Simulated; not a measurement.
# The vacancy V_S in ZnS (F-43m) at charge +2, part 2 of 2

Aim: the structure, spin and electronic states of V_S in ZnS (F-43m) with charge +2. The model is a cell of 54 host atoms with 1 S taken out.

Plane-wave PAW DFT, r2SCAN; relaxation and single points of a defect supercell at fixed charge in a uniform background.

So far: Starting point; Geometry, r2SCAN.

## 3. Levels and charges at this geometry

Level of this step: plane-wave PAW DFT, r2SCAN; single point of a charged defect supercell on the structure relaxed with r2SCAN; PAW set soft_1.

The relaxed structure is kept and the sampling changed to a 2×2×2 shifted mesh. This run also reports how far each state near the gap is spread.

The sampling is now a 2×2×2 shifted mesh.

File qp2.point/input.yaml:

```yaml
crystal:
  checkpoint: "../qp2.relax.run"
  host: checkpoint
total_charge: 2
basis:
  ecutwfc: 500
  xc_grid: 2
hamiltonian:
  xc: r2scan
  pseudopotentials: { kind: paw, paw: { folder: soft_1 } }
kpoints:
  mp_grid: { grid: [2, 2, 2], shift: [0.5, 0.5, 0.5] }
scf:
  occupations: { method: fermi_dirac, width: 0.01 }
  max_iter: 60
output:
  forces: true
  eigenvalues: true
  charged_corrections:
    epsilon: 6.09
    static_epsilon: 9.21
    defect_position: [0.25, 0.583333, 0.583333]
  eigenstates: { localisation: true }
  populations: true
  band_densities: [{ bands: [v1, v1] }, { bands: [c1, c1] }]
  write_density: true
  write_potential: true
  volumetric_format: npy
  elf: true
checkpoint:
  read: "../qp2.relax.run"
  write: "../qp2.point.run"
  compress: false
  write_wavefunctions: false
  write_every: 100000
```

Launch:

```sh
$ dft run input.yaml --threads 8 --pin off --max-ram 15073MiB --backend cpu --events-out ev --progress --plain --runs-dir out
```

Numbers of over 12 decimals in the logs are rounded to 6 here.

Log:

```text
[...]
crystal.checkpoint: the structure is that of <dir>, a `relax` run, at its step 7: its result, under r2scan at a charge of 2 e; 53 atoms read, 0 with a starting moment; crystal.structure_sha256 for this input is
[...]
Crystal: 53 atoms, lattice volume = 1057.178 Å³
Basis set: ecut = 500 eV, 26813 PW (Γ), exchange–correlation on 180×180×180 points (8 copies of the dense FFT grid, shifted against one another)
Bands: 292, of which v1, the nominal top of the filled ones, is band 239 counted from 1 (238 counted from 0)
Symmetry: 1 space group operations
[...]
k-points: 4 of 8 (time reversal used)
[...]
Stability of the state it starts from, as read at its close in the unpolarized treatment: not read negative (Ritz values of 1 − χ₀K, real part plus size of imaginary part, from 0.93 to 1.6, by its mixing steps under no symmetry)
[...]
SCF iter   9: F=-113407.223436 eV  HF=-113407.223436 eV  |F-HF|=5.49e-8  |Δ(HF+E_count)|=   2.97e-8  Δρ=1.33e-6  dr2=5.75e-8  dr2_τ=5.88e-10  ethr=2.09e-11  ⟨swp⟩=9.0  Hψ=8424  notcnv=0
SCF 1 converged in 9 iterations: F = -113407.223436 eV  dr2 = 5.75e-8
[...]
SCF converged after 9 iterations
Free energy (F): -113407.223436 eV
[...]
Internal energy: -113407.223436 eV  (E = F + TS)
E sigma→0 (E₀):  -113407.223436 eV
Fermi energy:    6.674498 eV
[...]
--- Forces (eV/Å), atoms counted from 1 ---
  atom   1  Zn     0.02215203     0.02765579     0.02694455
  atom   2  S     -0.02100195    -0.02472999    -0.02849765
  [... 1 atom left out ...]
  atom   4  S     -0.01572400    -0.03914902    -0.01483714
  [... 1 atom left out ...]
  atom   6  S      0.01934991    -0.03661021    -0.04001442
  [... 9 atoms left out ...]
  atom  16  Zn     0.02249598     0.00882482     0.00502638
  [... 4 atoms left out ...]
  atom  21  S     -0.04208991    -0.03527808     0.02028064
  [... 6 atoms left out ...]
  atom  28  Zn     0.00597609     0.02310435     0.00637102
  [... 3 atoms left out ...]
  atom  32  Zn     0.00660411     0.00742572     0.02194704
  [... 1 atom left out ...]
  atom  34  Zn     0.00694575     0.00876243     0.00577604
  [... 10 atoms left out ...]
  atom  45  S     -0.03885066    -0.01240900    -0.01601456
  [... 1 atom left out ...]
  atom  47  S     -0.03664182     0.01649314    -0.04114889
  [... 3 atoms left out ...]
  atom  51  S     -0.03473941    -0.04148060     0.02128974
  [... 2 atoms left out ...]
  max |Σ_I F_I| component: 2.29e-4 eV/Å
--- Charged-cell corrections in eV (Makov–Payne, q = +2.000 e, ε = 6.090 of the electrons, 9.210 with the ions) ---
[...]
E_corr1          = +1.340772  (monopole, q²α_M/2εL)
  F Makov-Payne    = n/a  (the rows are of the electrons' constant alone; dft place-levels tells what screens the charge)
[...]
--- Band table (eV) ---
[...]
[... further k-points left out ...]
--- Löwdin populations: 53 sites ---
  site symbol       q [e]
     0     Zn     10.6662
     1      S      7.1146
  [... 1 atom left out ...]
     3      S      7.1052
  [... 1 atom left out ...]
     5      S      7.1049
  [... 9 atoms left out ...]
    15     Zn     10.7040
  [... 4 atoms left out ...]
    20      S      7.1049
  [... 6 atoms left out ...]
    27     Zn     10.7040
  [... 3 atoms left out ...]
    31     Zn     10.7040
  [... 1 atom left out ...]
    33     Zn     10.7037
  [... 10 atoms left out ...]
    44      S      7.1052
  [... 1 atom left out ...]
    46      S      7.1049
  [... 3 atoms left out ...]
    50      S      7.1049
  [... 2 atoms left out ...]
  spilling = 0.010331 (of n_electrons = 478.000000)
--- Band densities, each state counted as filled ---
  window                                       electrons  max residual (eV)  cut levels
  bands: [v1, v1]                               2.000000             1.3e-9           1
  bands: [c1, c1]                               2.000000             4.5e-4           0
```

The job ended after 93 s (8 threads of Arm Neoverse V2, shared host; peak memory 7 GiB).

Under r2SCAN at a 2×2×2 shifted mesh the largest force component on this structure is 0.06 eV/Å.

From eigenstates.tsv, first k-point; energies on the run's zero. The participation number counts the atoms that a state is spread over, of 53; bands count from 0.

```
spin  band  energy (eV)  occupation  participation  largest share on  share
both   233        4.710        2.00           38.0               S51   0.04
both   234        4.826        2.00           35.0               S35   0.05
both   235        4.883        2.00           40.3               S53   0.04
both   236        4.883        2.00           40.3               S31   0.04
both   237        5.298        2.00           35.1               S53   0.05
both   238        5.298        2.00           35.1               S31   0.04
both   239        8.044        0.00           14.3              Zn28   0.13
both   240        8.561        0.00           40.5              Zn34   0.06
both   241        9.201        0.00           30.2              Zn34   0.11
both   242        9.357        0.00           41.6              Zn22   0.04
both   243        9.395        0.00           30.3              Zn32   0.09
```

Under r2SCAN at the first k-point of a 2×2×2 shifted mesh, the highest filled state is spread over 35 of 53 atoms, and the lowest empty one, 2.75 eV above it, is spread over 14 of 53 atoms.

Löwdin populations of the atoms near the centre, and their excess over far atoms of the same element, which can also hold differences between inequivalent host sites (the log counts sites from 0):

```
atom  distance from the centre (Å)  electrons  excess
Zn28                          2.89     10.704   0.032
Zn16                          2.89     10.704   0.032
Zn34                          2.89     10.704   0.032
Zn32                          2.89     10.704   0.032
 S47                          3.82      7.105  -0.011
  S6                          3.82      7.105  -0.011
  S4                          3.82      7.105  -0.010
 S21                          3.82      7.105  -0.011
```

Smooth density of the highest filled band in the ac plane at fractional y = 0.583, through the centre, with atoms of S within 0.45 Å of it.

Values in units of 1e-3 Å⁻³, 13 rows by 16 columns, each cell a mean:
```
0.3 0.6 4.2 6.1 1.3 0.9 0.3 2.0 8.3 3.4 1.5 0.3 0.5 3.6 3.0 0.7
2.0 0.2 0.6 1.6 3.9 4.6 0.6 0.2 1.4 3.8 8.2 1.7 0.1 0.5 1.2 4.7
1.6 0.4 0.0 0.2 1.0 1.8 0.6 0.1 0.1 1.3 3.4 1.6 0.2 0.1 0.5 1.9
0.4 0.2 0.0 0.0 0.1 0.2 0.3 0.7 1.1 0.4 0.5 0.7 0.3 1.0 0.6 0.4
0.2 0.1 0.0 0.0 0.0 0.0 0.2 1.3 5.5 3.4 0.5 0.5 0.6 4.3 5.0 0.9
1.2 0.1 0.0 0.0 0.0 0.0 0.0 0.3 1.4 2.4 3.2 0.4 0.1 1.2 2.2 3.8
2.7 0.3 0.0 0.0 0.0 0.0 0.0 0.0 0.3 3.2 5.4 1.3 0.1 0.2 2.0 6.0
1.2 0.4 0.4 0.2 0.1 0.1 0.2 0.4 0.3 0.2 1.0 0.9 0.4 0.6 0.3 0.8
1.5 1.2 3.6 3.7 0.7 0.2 0.5 1.7 3.7 1.3 0.5 1.7 1.7 5.9 4.1 0.6
1.0 0.4 3.2 5.2 2.1 1.9 0.3 0.9 3.2 1.2 1.5 0.3 0.9 5.0 4.0 3.2
4.0 0.3 0.2 0.9 3.8 4.5 0.7 0.1 0.3 2.2 4.6 1.1 0.1 0.5 2.6 9.0
1.6 0.3 0.1 0.1 0.4 0.8 0.3 0.2 0.2 0.3 0.8 0.4 0.1 0.1 0.4 1.7
1.9 1.0 2.0 1.6 0.2 0.8 0.7 1.8 3.5 1.2 0.5 1.0 0.5 1.8 1.0 0.4
```
Columns run along a (11.4 Å), rows up along c (11.4 Å). Atoms in or near the plane, at fractional coordinates: S at (0.25, 0.25), S at (0.25, 0.92), S at (0.59, 0.25), S at (0.59, 0.58), S at (0.58, 0.92), S at (0.92, 0.25), S at (0.92, 0.58), S at (0.92, 0.92).

Smooth density of the lowest empty band in the ac plane at fractional y = 0.583, through the centre, with atoms of S within 0.45 Å of it.

Ten steps, logarithmic in the rise over the least value, from '_' (0.01 × 1e-2 Å⁻³) to '@' (3.24 × 1e-2 Å⁻³), each cell a mean:
```
::::::::::--++##%%**++====--::..__..........----==++**%%%%++----
==::::::--==++++++**==::..::..__..........__........--****==++++
++::......--++****##**==::______..::::......________..==****##**
--::::--------==++****++==::....__......________....::--++****++
==++++++++++++++++==--::------::..____......____....::----::::::
################%%%%##**==::::--::..__..------::__..::--::..--++
%%@@@@@@%%%%%%%%@@@@@@%%##++::--==::__::========--__::----..==**
%%@@@@@@@@@@@@@@@@@@@@@@@@##==::++**==::==++++++++--::==++==::**
##%%@@@@@@@@@@@@@@@@@@@@@@%%**--**##**++************++++**##++--
==##%%@@@@@@@@@@@@@@@@@@@@%%##==++##****####********####**++**++
====**##%%@@@@@@@@@@@@@@%%%%##++--****==####****++++**####++++**
==::==**##%%%%@@@@@@@@@@%%%%##++----++++==++++++======++++====++
--::::--++**%%%%@@@@@@@@%%%%##++--..::----..::------------....--
::::....--++**##%%@@@@@@@@%%##++--....::::..__....::::::....__..
....::::..::==**##%%@@@@@@%%##++::..::::::......________________
__....::--========**%%%%%%%%**==--======::........______________
______..::==******====******==::++****++--..________......::::..
________..::====**##++::::::..::**##**====--..________::::..::::
______..::==**##****##++--::::--++******####++--..____..::::....
____..::--==++####**++==----------====**##%%**++--::..____..::..
____..::--==++******++::....::::::..__--++****++==--::..________
____..::--==++********==--..__....____::==++****++++==--..______
........::==++********++==--..________..--==++********++--..____
..........--**####****++==--::____..____::--==++****####**--____
```
Columns run along a (11.4 Å), rows up along c (11.4 Å). Atoms in or near the plane, at fractional coordinates: S at (0.25, 0.25), S at (0.25, 0.92), S at (0.59, 0.25), S at (0.59, 0.58), S at (0.58, 0.92), S at (0.92, 0.25), S at (0.92, 0.58), S at (0.92, 0.92).

Electrostatic potential energy in the ac plane at fractional y = 0.583, through the centre, with atoms of S within 0.45 Å of it. With pseudopotentials it is smooth inside the atoms' cores, unlike the true potential.

Ten even steps from '_' (-36 eV) to '@' (10 eV), each cell a mean:
```
%%%%%%%%%%**..__::**%%%%####%%%%==....--##%%####%%%%##--__..==##
%%@@@@@@@@**........**%%@@@@@@%%++__....::##@@@@@@@@%%--__..__--
**@@@@@@@@@@++..____--%%@@@@@@@@%%--______++%%@@@@@@@@##::______
##@@@@@@@@@@@@##==--++%%@@@@@@@@@@%%**----**%%@@@@@@@@@@%%++--==
@@@@@@@@@@@@@@@@@@%%%%%%@@@@@@@@@@@@@@%%%%%%@@@@@@@@@@@@@@%%%%%%
@@@@@@@@@@@@@@@@@@@@%%%%%%%%@@@@@@@@@@@@%%%%%%@@@@@@@@@@@@%%%%%%
%%%%@@@@@@@@@@@@@@@@@@%%##%%%%@@@@@@@@@@##++++##%%@@@@@@@@%%%%##
%%%%@@@@@@@@@@@@@@@@@@%%%%%%%%%%%%####%%%%**==++##%%%%####%%%%%%
@@@@@@@@@@@@@@@@@@@@@@@@@@@@@@%%++....--##%%####%%%%##--..::++%%
%%@@@@@@@@@@@@@@@@@@@@@@@@@@@@@@++__....::##@@@@@@@@%%::__..__==
##@@@@@@@@@@@@@@@@@@@@@@@@@@@@@@%%--______==%%@@@@@@@@##::____..
##@@@@@@@@@@@@@@@@@@@@@@@@@@@@@@@@%%**--::++%%@@@@@@@@@@##==::--
%%@@@@@@@@@@@@@@@@@@@@@@@@@@@@@@@@@@@@%%%%%%@@@@@@@@@@@@@@@@%%%%
%%@@@@@@@@@@@@@@@@@@@@@@@@@@@@@@@@@@@@@@%%%%%%@@@@@@@@@@@@@@@@%%
++**%%@@@@@@@@@@@@@@@@%%@@@@@@@@@@@@@@@@%%****##@@@@@@@@@@@@%%##
++++**%%@@%%####%%@@%%%%%%%%@@@@%%####%%%%##++++%%@@%%####%%%%%%
%%####%%%%**....::**%%%%####%%%%++....--##%%%%##%%%%##--__..++%%
%%@@@@@@@@**__......**%%%%%%%%%%++__......##@@@@@@@@%%--__..__--
##@@@@@@@@%%++..____--%%@@@@@@@@%%==______==%%@@@@@@@@##::____..
##@@@@@@@@@@@@##==--++%%@@@@@@@@@@%%**==--**%%@@@@@@@@@@%%++--==
%%@@@@@@@@@@@@@@%%%%%%@@@@@@@@@@@@@@@@%%%%%%@@@@@@@@@@@@@@@@%%%%
%%%%@@@@@@@@@@@@@@%%%%%%@@@@@@@@@@@@@@@@%%%%%%@@@@@@@@@@@@@@@@%%
++**%%@@@@@@@@@@@@%%**==**%%@@@@@@@@@@@@##++++##%%@@@@@@@@@@%%##
**++**%%%%%%####%%%%##====##%%%%%%##%%%%%%**==++##%%%%####%%%%%%
```
Columns run along a (11.4 Å; values clipped at the 3rd and 97th percentile), rows up along c (11.4 Å). Atoms in or near the plane, at fractional coordinates: S at (0.25, 0.25), S at (0.25, 0.92), S at (0.59, 0.25), S at (0.59, 0.58), S at (0.58, 0.92), S at (0.92, 0.25), S at (0.92, 0.58), S at (0.92, 0.92).

From the caveats of place-levels on the r2SCAN run of this state at a 2×2×2 shifted mesh, each cut to its opening words:

- charge +2: it parts from the run that its charge is read beside by 2 carriers, of which the mean alone is read, by its potential at epsilon 6.09, taken for that of held [...]
- charge +2: its alignment with the host at atomic sites is doubtful: the mean over the far sites moves by -0.1284 eV from their farther parts to their nearer, more than [...]

## 4. Outcome

* charge: +2
* total moment: none, the run has no spin polarisation
* energy gained in the first finished relaxation of this state as set up: 2.56 eV, from the randomly displaced start
* largest displacement from the ideal sites: 0.55 Å
* atoms nearest to the centre: Zn 2.89, Zn 2.89, Zn 2.89, Zn 2.89, S 3.82, S 3.82, S 3.82, S 3.82, S 3.82, S 3.82, S 3.82, S 3.82, S 3.82, S 3.82 Å
* correction by place-levels, image charge and alignment (r2SCAN): 0.33 eV
* highest filled state at the first k-point: spread over 35 of 53 atoms
* lowest empty state at the first k-point: 2.75 eV above it, spread over 14 of 53 atoms

**Reading.** At charge +2 the cell relaxes by 2.56 eV from its start (a figure that depends in part on that start) in its first finished relaxation; after the last one (r2SCAN) atoms stand up to 0.55 Å from the ideal sites; at the first k-point the highest filled state is spread over 35 of 53 atoms and the lowest empty one lies 2.75 eV above it. place-levels (r2SCAN) holds charge +2 at 0 μB, and puts (+2/+1) at 1.58 eV (no change of the lowest state) above the valence top, with a gap of 2.70 eV. The energy fell by 2.562 eV from the randomly displaced start; against the sites as typed, Zn32 ends farthest off, by 0.55 Å, once the mean shift is taken out. Against a neutral run at the same places, place-levels reads the difference in charge as narrow (1.32 Å where it is widest against the cell, wide from 1.62 Å); the carrier so read can be that of either run. Keep in mind: r2SCAN makes the gap too small and tends to spread out bound carriers.

[Logs are printed without paths, hosts, clocks, repeated set-up lines and the standing remarks that a program may print on its own settings, such as how far it seeks lower states.]

[Hosts, paths, dates, database ids (printed as entryN), source tags and the programs' standing remarks are cut or masked in the printed files.]

[A defect's name tells the site on which it was built; relaxed atoms can leave that site.]

[For some hosts the program warned that the k-mesh of the response run may be too coarse for force constants and the static dielectric constant; such warnings are not shown here.]
